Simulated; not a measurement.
# Sharvin conductance of Hf (P6_3/mmc), part 2 of 2

Is Hf (P6_3/mmc) a good ballistic conductor?

unnamed code; plane-wave DFT, PBE, PAW files; ballistic transport by layer matching (Landauer), zero bias.

So far, lead conductance per cell (G₀): step 3 (current along the normal of (001)) 0.678.

## Step 6: Transmission mesh of span 20 Å

This rung of the mesh ladder takes 8×8 points.

This step: plane-wave DFT, PBE, PAW files; ballistic transport by layer matching (Landauer), zero bias.

System of this step: Hf. The structure is hexagonal, space group P6_3/mmc (No. 194). Conventional cell: a = 3.197 Å, b = 3.197 Å, c = 5.058 Å, α = 90.00°, β = 90.00°, γ = 120.00°. Nearest to Hf lie 12 Hf at 3.13 to 3.20 Å. built on the (0 0 1) plane.

input.yaml reads:

```yaml
crystal:
  lattice:
    - [3.1967, 0.0, 0.0]
    - [-1.59835, 2.7684234083, 0.0]
    - [0.0, 0.0, 5.0578]
  atoms:
    - { symbol: Hf, position: [0.3333333333, 0.6666666667, 0.25] }
    - { symbol: Hf, position: [0.6666666667, 0.3333333333, 0.75] }
hamiltonian:
  xc: pbe
scf:
  occupations: { method: fermi_dirac, width: 0.05 }
kpoints:
  mp_grid: { grid: [14, 14, 8] }
output:
  transmission: { leads: [[0, 0]], kmesh: [8, 8], e_range: [-0.27, 0.27], de: 0.036 }
```

Launch:

```
$ dft run input.yaml --threads 4 --pin off --max-ram 15360MiB --backend cpu --events-out ev --progress --plain --runs-dir out
```

It took 6.3 s on 4 threads of Arm Neoverse V1, shared host; peak memory 0.41 GiB; 21 s of CPU time.

The run finished with changed settings (output.transmission.kmesh = [8, 8]); it serves as a test.

## Step 7: Transmission mesh of span 40 Å

This rung of the mesh ladder takes 16×16 points.

input.yaml: that of step 6 with these lines changed.

```diff
@@ -15,2 +15,6 @@
 output:
-  transmission: { leads: [[0, 0]], kmesh: [8, 8], e_range: [-0.27, 0.27], de: 0.036 }
+  transmission:
+    leads: [[0, 0]]
+    kmesh: [16, 16]
+    e_range: [-0.27, 0.27]
+    de: 0.036
```

It took 14 s on 4 threads; peak memory 0.41 GiB; 48 s of CPU time.

The run finished with changed settings (output.transmission.kmesh = [16, 16]); it serves as a test.

## Step 8: Transmission mesh of span 130 Å: output.transmission.kmesh = [48, 48]

This rung of the mesh ladder takes 48×48 points.

input.yaml: that of step 7 with these lines changed.

```diff
@@ -17,3 +17,3 @@
     leads: [[0, 0]]
-    kmesh: [16, 16]
+    kmesh: [48, 48]
     e_range: [-0.27, 0.27]
```

The job ended after 90 s (4 threads; peak memory 0.41 GiB).

Numbers from this step:

| Property | Result |
| --- | --- |
| free energy | -31442.7308 eV |
| energy at zero smearing | -31442.7254 eV |
| Fermi energy | 19.90 eV |
| cell area | 8.850 Å² |
| ballistic conductance of the lead | 5.96e14 S/m² |
| estimated errors of the lead's conductance | 0, 2.8, 0.7 % (band edges, k-mesh, distance from neutral) |
| lead conductance per cell | 0.6810 G₀ |

Per spin. Table of open channels, zone mean, lead by energy, zero at the Fermi level:

| energy (eV) | open channels, zone mean, lead |
| --- | --- |
| -0.270 | 0.539 |
| -0.234 | 0.586 |
| -0.198 | 0.598 |
| -0.162 | 0.629 |
| -0.126 | 0.635 |
| -0.090 | 0.635 |
| -0.054 | 0.635 |
| -0.018 | 0.672 |
| 0.018 | 0.695 |
| 0.054 | 0.690 |
| 0.090 | 0.729 |
| 0.126 | 0.792 |
| 0.162 | 0.859 |
| 0.198 | 0.909 |
| 0.234 | 0.974 |
| 0.270 | 1.07 |

Open channels over k1 and k2. At -0.0180 eV from the Fermi level (the log's summary may quote the solved energy on the other side of it).

Values, 12 rows by 16 columns, each cell a mean:
```
0.00 0.00 0.00 0.33 1.00 0.17 0.00 0.00 0.00 0.00 1.00 2.00 2.00 2.00 1.17 0.17
0.17 0.00 0.00 0.00 0.00 0.00 0.00 0.00 0.00 0.00 0.67 2.00 2.00 2.00 2.00 1.50
1.33 0.00 0.00 0.00 0.00 0.00 0.00 0.00 0.00 0.00 0.00 1.67 2.00 2.00 2.00 2.00
1.50 0.00 0.00 0.00 0.17 1.17 1.08 1.08 0.58 0.00 0.00 0.17 1.17 1.83 2.00 2.00
0.00 0.00 0.00 0.00 0.67 1.33 1.92 1.92 1.67 1.17 0.17 0.00 0.00 0.00 0.17 0.17
0.00 0.00 0.00 0.00 0.33 1.50 2.00 2.00 2.00 1.92 1.42 0.17 0.00 0.00 0.00 0.00
0.00 0.00 0.00 0.00 0.00 0.75 1.58 2.00 2.00 2.00 1.58 1.08 0.00 0.00 0.00 0.00
0.50 0.83 0.50 0.00 0.00 0.00 0.42 1.50 1.58 1.75 1.25 1.25 0.00 0.00 0.00 0.00
2.00 2.00 2.00 1.83 1.00 0.00 0.00 0.00 0.67 0.83 1.00 0.17 0.00 0.00 0.00 1.17
2.00 2.00 2.00 2.00 2.00 0.67 0.00 0.00 0.00 0.00 0.00 0.00 0.00 0.00 0.00 0.33
0.50 2.00 2.00 2.00 2.00 1.50 0.00 0.00 0.00 0.00 0.00 0.00 0.00 0.00 0.00 0.00
0.00 0.33 1.50 2.00 2.00 1.50 0.00 0.00 0.00 0.00 0.17 1.33 1.17 0.33 0.00 0.00
```
Columns: k1 (b1) from -0.5 to 0.479; rows upwards: k2 (b2) from -0.5 to 0.479.

K parallel (0, 0); listed up to 1.5 Å⁻¹. The Im kz of the slowest decaying states by energy, zero at the Fermi level:

| energy (eV) | decay 1 (Å⁻¹) | decay 2 (Å⁻¹) | decay 3 (Å⁻¹) |
| --- | --- | --- | --- |
| -0.270 | 0.167 | 0.588 | 1.39 |
| -0.234 | 0.153 | 0.580 | 1.38 |
| -0.198 | 0.138 | 0.573 | 1.38 |
| -0.162 | 0.120 | 0.564 | 1.38 |
| -0.126 | 0.0990 | 0.556 | 1.37 |
| -0.090 | 0.0708 | 0.548 | 1.37 |
| -0.054 | 0.00963 | 0.539 | 1.37 |
| -0.018 | 0.531 | 1.36 | - |
| 0.018 | 0.522 | 1.36 | - |
| 0.054 | 0.513 | 1.36 | - |
| 0.090 | 0.503 | 1.35 | - |
| 0.126 | 0.494 | 1.35 | - |
| 0.162 | 0.484 | 1.35 | - |
| 0.198 | 0.474 | 1.34 | - |
| 0.234 | 0.463 | 1.34 | - |
| 0.270 | 0.453 | 1.34 | - |

## Step 9: Conductance against the mesh

This step: plane-wave DFT, PBE, PAW files; ballistic transport by layer matching (Landauer), zero bias; conductance against the mesh across the current.

Table of ballistic conductance of the lead by span of the mesh:

| span of the mesh (Å) | ballistic conductance of the lead (S/m²) |
| --- | --- |
| 20.0 | 5.1e14 |
| 40.0 | 6.1e14 |
| 80.0 | 5.9e14 |
| 130.0 | 6.0e14 |

## Step 10: Outcome

```json
{
 "Sharvin conductance along the normal of (001)": "5.9e14 S/m²",
 "Sharvin conductance along the normal of (100)": "5.2e14 S/m²",
 "DOS at the Fermi level per atom": "0.696 states/eV an atom",
 "r.m.s. Fermi speed": "4.6e5 m/s",
 "resistivity × relaxation time": "2.8e-21 Ω m s"
}
```

What this shows: Hf (P6_3/mmc) conducts ballistically at 0.52 to 0.59×10¹⁵ S/m², below copper's free-electron value, G0 k_F²/4π = 1.14×10¹⁵ S/m² for k_F = 1.36 Å⁻¹. The mean over these directions is 0.55×10¹⁵ S/m²; for a spherical Fermi surface 3/(4 G/A) would give ρλ = 14×10⁻¹⁶ Ω m², and narrow wires want a small ρλ. The best direction conducts 15 % more than the worst, well beyond the error estimate of up to 7.5 % for each. This Fermi surface has several sheets, so the spherical formula is a guide alone. With the measured resistivity, 34 µΩ cm at 300 K (CRC Handbook of Chemistry and Physics, 84th ed., 2003, Electrical Resistivity of Pure Metals), ρτ gives a relaxation time of 8.3 fs and a mean free path near 3.8 nm. A ballistic conductance counts channels; it says nothing of how often electrons scatter. Spin-orbit coupling is left out, which matters for Hf.

[Logs are printed without paths, hosts, clocks, repeated set-up lines and the standing remarks that a program may print on its own settings, such as how far it seeks lower states.]

[Hosts, paths, dates, database ids (printed as entryN), source tags and the programs' standing remarks are cut or masked in the printed files.]
